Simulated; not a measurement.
# V_Mg in LiMgVO4 (Cmcm), charge −1, part 2 of 2

One charge state (−1) of a vacancy in LiMgVO4 (Cmcm), run in a cell of 56 host atoms with 1 Mg taken out.

Plane-wave PAW DFT, PBEsol; relaxation and single points of a defect supercell at fixed charge in a uniform background.

So far: The starting structure; Relaxation, PBEsol.

### Step 3. Single point on the relaxed structure

Level of this step: plane-wave PAW DFT, PBEsol; single point of a charged defect supercell on the structure relaxed with PBEsol.

Defect states can disperse in a cell of this size, so the energy is taken again at a 2×2×2 shifted mesh, on the relaxed structure. This run also reports how far each state near the gap is spread, and the spin density at the nuclei.

The sampling is now a 2×2×2 shifted mesh.

Contents of qm1_M1.point/input.yaml:

```yaml
crystal:
  checkpoint: "../qm1_M1.relax.run"
  host: checkpoint
total_charge: -1
basis:
  ecutwfc: 420
  xc_grid: 2
hamiltonian:
  xc: pbesol
kpoints:
  mp_grid: { grid: [2, 2, 2], shift: [0.5, 0.5, 0.5] }
magnetization:
  spin_polarized: true
  initial_magnetization: 1
  spin_locking: { lock_magnetization: hard }
scf:
  occupations: { method: fermi_dirac, width: 0.01 }
  max_iter: 100
output:
  forces: true
  eigenvalues: true
  charged_corrections:
    epsilon: [3.63, 3.69, 3.6]
    static_epsilon: [12.15, 8.58, 7.38]
    defect_position: [0.25, 0.75, 0.75]
  eigenstates: { localisation: true }
  populations: true
  efg: {}
checkpoint:
  read: "../qm1_M1.relax.run"
  write: "../qm1_M1.point.run"
  compress: false
  write_wavefunctions: false
  write_every: 100000
```

Command:

```
$ dft run input.yaml --threads 4 --pin off --max-ram 7536MiB --backend cpu --events-out ev --progress --plain --runs-dir out
```

Numbers of over 12 decimals in the logs are rounded to 6 here.

Output:

```text
[...]
crystal.checkpoint: the structure is that of <dir>, a `relax` run, at its step 7: its result, under pbesol at a charge of -1 e; 55 atoms read, 0 with a starting moment; crystal.structure_sha256 for this input is
[...]
Crystal: 55 atoms, lattice volume = 599.453 Å³
Basis set: ecut = 420 eV, 11639 PW (Γ), exchange–correlation on 144×120×144 points (8 copies of the dense FFT grid, shifted against one another)
Bands: 251, of which v1, the nominal top of the filled ones, is band 196 counted from 1 (195 counted from 0)
Symmetry: 1 space group operations
[...]
k-points: 4 of 8 (time reversal used)
[...]
Stability of the state it starts from, as read at its close in the collinear treatment: not read negative (Ritz values of 1 − χ₀K, real part plus size of imaginary part, from 1.0 to 1.1, by its mixing steps under no symmetry); [...]
Starting moments: Σ|m| = 1 μB on 55 of 55 sites; this step starts from the density that it was given
[...]
iter 1 solved again at ethr=1.96e-6 eV; its pass at ethr=3.10e-3 eV (dr2=7.66e-3 eV) is discarded
[...]
SCF iter  14: F=-56084.913385 eV  HF=-56084.913385 eV  |F-HF|=1.29e-9  |Δ(HF+E_count)|=   1.08e-9  Δρ=4.43e-7 (↑2.47e-7 ↓4.43e-7)  dr2=2.79e-9  dr2_m=2.28e-10  M=1.000 μB ∫|m|=1.257 μB  ethr=2.06e-12  ⟨swp⟩=2.0  Hψ=3547  notcnv=0
SCF 1 converged in 14 iterations: F = -56084.913385 eV  dr2 = 2.79e-9
[...]
SCF converged after 14 iterations
[...]
Magnetization: 1.0000 μB (196.0000 up, 195.0000 down)
Absolute magnetization: 1.2579 μB (∫|ρ↑−ρ↓|, with the PAW one-centre terms)
[...]
Per-site moments (μB) at R_I (Å): [(-0.000123164, 0.786688), (-0.00020749, 0.794951), (-0.00019639, 0.793335), [... 52 left out ...]
Free energy (F): -56084.913385 eV
[...]
Internal energy: -56084.909296 eV  (E = F + TS)
E sigma→0 (E₀):  -56084.911341 eV
Entropy (-TS):   -0.004089 eV (-0.074 meV/atom)
Fermi energy:    4.901652 (↑ 6.608741, ↓ 4.901647) eV
[...]
--- Forces (eV/Å), atoms counted from 1 ---
  atom   1  Li    -0.00095829    -0.00647803     0.00105376
  atom   2  Li    -0.00312372     0.00293269     0.00092446
  [... 1 atom left out ...]
  atom   4  Li     0.00484438     0.00032982     0.00310826
  [... 3 atoms left out ...]
  atom   8  Li    -0.00396544    -0.00035095    -0.00312636
  atom   9  Mg     0.00535855    -0.00571334    -0.01903345
  [... 2 atoms left out ...]
  atom  12  Mg    -0.00562801     0.00452281     0.01989238
  [... 12 atoms left out ...]
  atom  25  O      0.01040452     0.03076926    -0.00297613
  [... 3 atoms left out ...]
  atom  29  O      0.01236750     0.00093146     0.00423603
  [... 3 atoms left out ...]
  atom  33  O     -0.01200826    -0.00162024    -0.00390979
  [... 7 atoms left out ...]
  atom  41  O     -0.01249530    -0.03187752     0.00357528
  [... 5 atoms left out ...]
  atom  47  O     -0.00233429    -0.00846094    -0.00199630
  [... 3 atoms left out ...]
  atom  51  O      0.00179609     0.00778227     0.00310630
  [... 4 atoms left out ...]
  max |Σ_I F_I| component: 4.25e-6 eV/Å
--- PAW observables at the nuclei: V_zz in 10²¹ V/m², potentials from the cell's mean, atoms counted from 1 ---
  [... 6 lines on atoms farther from the defect left out ...]
  atom   4  Li V_zz =    -0.194334   η = 0.2068   by run symmetry: allowed
            electrostatic potential = -168.741323 V   contact ρ = 93.041169 e/Å³   contact ρ_s (e/Å³): all electrons -0.002041, valence -0.002026
  [... 6 lines on atoms farther from the defect left out ...]
  atom   8  Li V_zz =    -0.194316   η = 0.2059   by run symmetry: allowed
[...]
atom   9  Mg V_zz =    +0.268086   η = 0.0656   by run symmetry: allowed
[...]
atom  12  Mg V_zz =    +0.267678   η = 0.0720   by run symmetry: allowed
[...]
atom  25  O  V_zz =    +3.701361   η = 0.3521   by run symmetry: allowed
[...]
atom  29  O  V_zz =    +1.212415   η = 0.9811   by run symmetry: allowed
[...]
atom  33  O  V_zz =    +1.212520   η = 0.9809   by run symmetry: allowed
[...]
atom  41  O  V_zz =    +3.717254   η = 0.3520   by run symmetry: allowed
[...]
atom  47  O  V_zz =    +1.219973   η = 0.9679   by run symmetry: allowed
[...]
atom  51  O  V_zz =    +1.219440   η = 0.9670   by run symmetry: allowed
[...]
F Makov-Payne    = n/a  (the rows are of the electrons' constant alone; dft place-levels tells what screens the charge)
[...]
--- Band table (eV; the first three rows and the last of 8) ---
[...]
[... further k-points left out ...]
--- Löwdin populations: 55 sites ---
  site symbol       q [e]    m [muB]
     0     Li      2.2970    -0.0007
     1     Li      2.2869    -0.0009
  [... 1 atom left out ...]
     3     Li      2.2894    -0.0011
  [... 3 atoms left out ...]
     7     Li      2.2894    -0.0011
     8     Mg      8.3995    -0.0005
  [... 2 atoms left out ...]
    11     Mg      8.3995    -0.0005
  [... 12 atoms left out ...]
    24      O      6.5750     0.1259
  [... 3 atoms left out ...]
    28      O      6.7531     0.0462
  [... 3 atoms left out ...]
    32      O      6.7531     0.0462
  [... 7 atoms left out ...]
    40      O      6.5749     0.1266
  [... 5 atoms left out ...]
    46      O      6.7530     0.0469
  [... 3 atoms left out ...]
    50      O      6.7532     0.0467
  [... 4 atoms left out ...]
  spilling = 0.005452 (of n_electrons = 391.000000)
```

The job ended after 2.1 min (4 threads of Arm Neoverse V1, shared host; peak memory 3.3 GiB; 8.1 min of CPU time).

Under PBEsol at a 2×2×2 shifted mesh the largest force component on this structure is 0.06 eV/Å.

States next to the filling edge at the first k-point, on the run's own zero (eigenstates.tsv). The participation number counts the atoms that a state is spread over, of 55; bands count from 0.

```tsv
spin	band	energy (eV)	occupation	participation	largest share on	share
down	189	4.545	1.00	18.1	O33	0.11
down	190	4.572	1.00	16.1	O38	0.11
down	191	4.620	1.00	21.1	O29	0.09
down	192	4.628	1.00	29.0	O30	0.05
down	193	4.767	1.00	17.3	O40	0.10
down	194	4.844	1.00	17.2	O52	0.10
down	195	5.024	0.00	14.8	O27	0.11
down	196	8.402	0.00	6.9	V23	0.26
down	197	8.504	0.00	5.6	V23	0.29
down	198	8.509	0.00	5.1	V19	0.31
down	199	8.602	0.00	5.3	V19	0.30
up	190	4.474	1.00	17.5	O29	0.11
up	191	4.498	1.00	20.3	O51	0.09
up	192	4.586	1.00	28.1	O48	0.06
up	193	4.590	1.00	21.3	O52	0.09
up	194	4.787	1.00	16.2	O43	0.10
up	195	4.816	1.00	15.8	O52	0.10
up	196	8.404	0.00	6.8	V23	0.26
up	197	8.501	0.00	5.8	V23	0.29
up	198	8.507	0.00	4.9	V19	0.31
up	199	8.596	0.00	5.3	V19	0.30
up	200	8.627	0.00	12.2	V18	0.15
```

Valence electrons by atom (Löwdin), nearest atoms first, with the excess over far atoms of the same element, which can also hold differences between inequivalent host sites (the log counts sites from 0):

```tsv
atom	distance from the centre (Å)	electrons	excess
O41	2.22	6.575	-0.293
O25	2.23	6.575	-0.292
O47	2.32	6.753	-0.114
O33	2.32	6.753	-0.114
O29	2.32	6.753	-0.114
O51	2.32	6.753	-0.114
Mg9	3.05	8.400	-0.008
Mg12	3.05	8.400	-0.008
```

The largest moments in the atoms' spheres: O27 0.10, O41 0.10, O43 0.09, O25 0.09, O24 0.09, O40 0.09 μB.

Contact couplings A = (2/3) μ0 ge μB gN μN ρs / (2S h), for each element's most abundant magnetic isotope:

```tsv
atom	isotope	distance from the centre (Å)	contact spin density (e/Å³)	A (MHz)
V18	51V	3.49	-0.0313	-5.5
V22	51V	3.49	-0.0311	-5.4
V17	51V	3.49	-0.0292	-5.1
V21	51V	3.49	-0.0292	-5.1
O27	17O	3.53	0.0494	-4.4
O43	17O	3.53	0.0491	-4.4
O24	17O	3.53	0.0468	-4.2
O40	17O	3.53	0.0466	-4.2
V20	51V	3.47	-0.0162	-2.8
V16	51V	3.47	-0.0160	-2.8
```

From the caveats of place-levels on the PBEsol run of this state at a 2×2×2 shifted mesh, each cut to its opening words:

- charge −1 (1 μB): it parts from the run at its places by a charge that spreads by about 3.2 Å along one vector (1.3 Å or more is wide), by its potential at epsilon [3.63, 3.69, [...]
- charge −1 (1 μB): its alignment with the host at atomic sites is doubtful: the mean over the far sites moves by +0.0861 eV from their farther parts to their nearer, more than [...]
- charge −1 (1 μB): the far atoms show a dipole or second moment of the defect's charge, for which the correction takes or leaves out 0.052 eV: further moments aren't read, and [...]
- charge −1 (1 μB): its displacements don't fall off away from the defect: farther atoms stand 0.012 Å off the host's places

### Step 4. Results

```json
{
  "charge": "−1",
  "total moment": "1.00 μB, locked in the input",
  "energy gained in the first finished relaxation of this state as set up": "1.89 eV, from the randomly displaced start",
  "largest displacement from the ideal sites": "0.20 Å",
  "atoms nearest to the centre": "O 2.22, O 2.23, O 2.32, O 2.32, O 2.32, O 2.32 Å",
  "states at the filling edge": "filled in part",
  "largest moment in an atom's sphere": "0.10 μB on O27; 5 others come within a tenth of that"
}
```

In words: At charge −1 the cell relaxes by 1.89 eV from its start (a figure that depends in part on that start) in its first finished relaxation; after the last one (PBEsol) atoms stand up to 0.20 Å from the ideal sites. place-levels (PBEsol) holds charge −1 at 1 μB, and puts (0/−1) at 0.07 eV and (−1/−2) at 0.51 eV above the valence top, with a gap of 3.41 eV. The energy fell by 1.886 eV from the randomly displaced start; against the sites as typed, O47 ends farthest off, by 0.20 Å, once the mean shift is taken out. Against a neutral run at the same places, place-levels reads the difference in charge as wide (3.16 Å where it is widest against the cell, wide from 1.30 Å); the carrier so read can be that of either run. Under PBEsol at a 2×2×2 shifted mesh, some levels at the filling edge are filled in part, under a smearing of 0.01 eV. Under PBEsol the spin or a carrier reads as spread out; as far as it is, those hyperfine couplings shrink as the cell grows and aren't those of a centre alone. Limits: the images are only 8.4 Å apart; PBEsol makes the gap too small and tends to spread out bound carriers.

[Logs are printed without paths, hosts, clocks, repeated set-up lines and the standing remarks that a program may print on its own settings, such as how far it seeks lower states.]

[Hosts, paths, dates, database ids (printed as entryN), source tags and the programs' standing remarks are cut or masked in the printed files.]

[A defect's name tells the site on which it was built; relaxed atoms can leave that site.]

[For some hosts the program warned that the k-mesh of the response run may be too coarse for force constants and the static dielectric constant; such warnings are not shown here.]
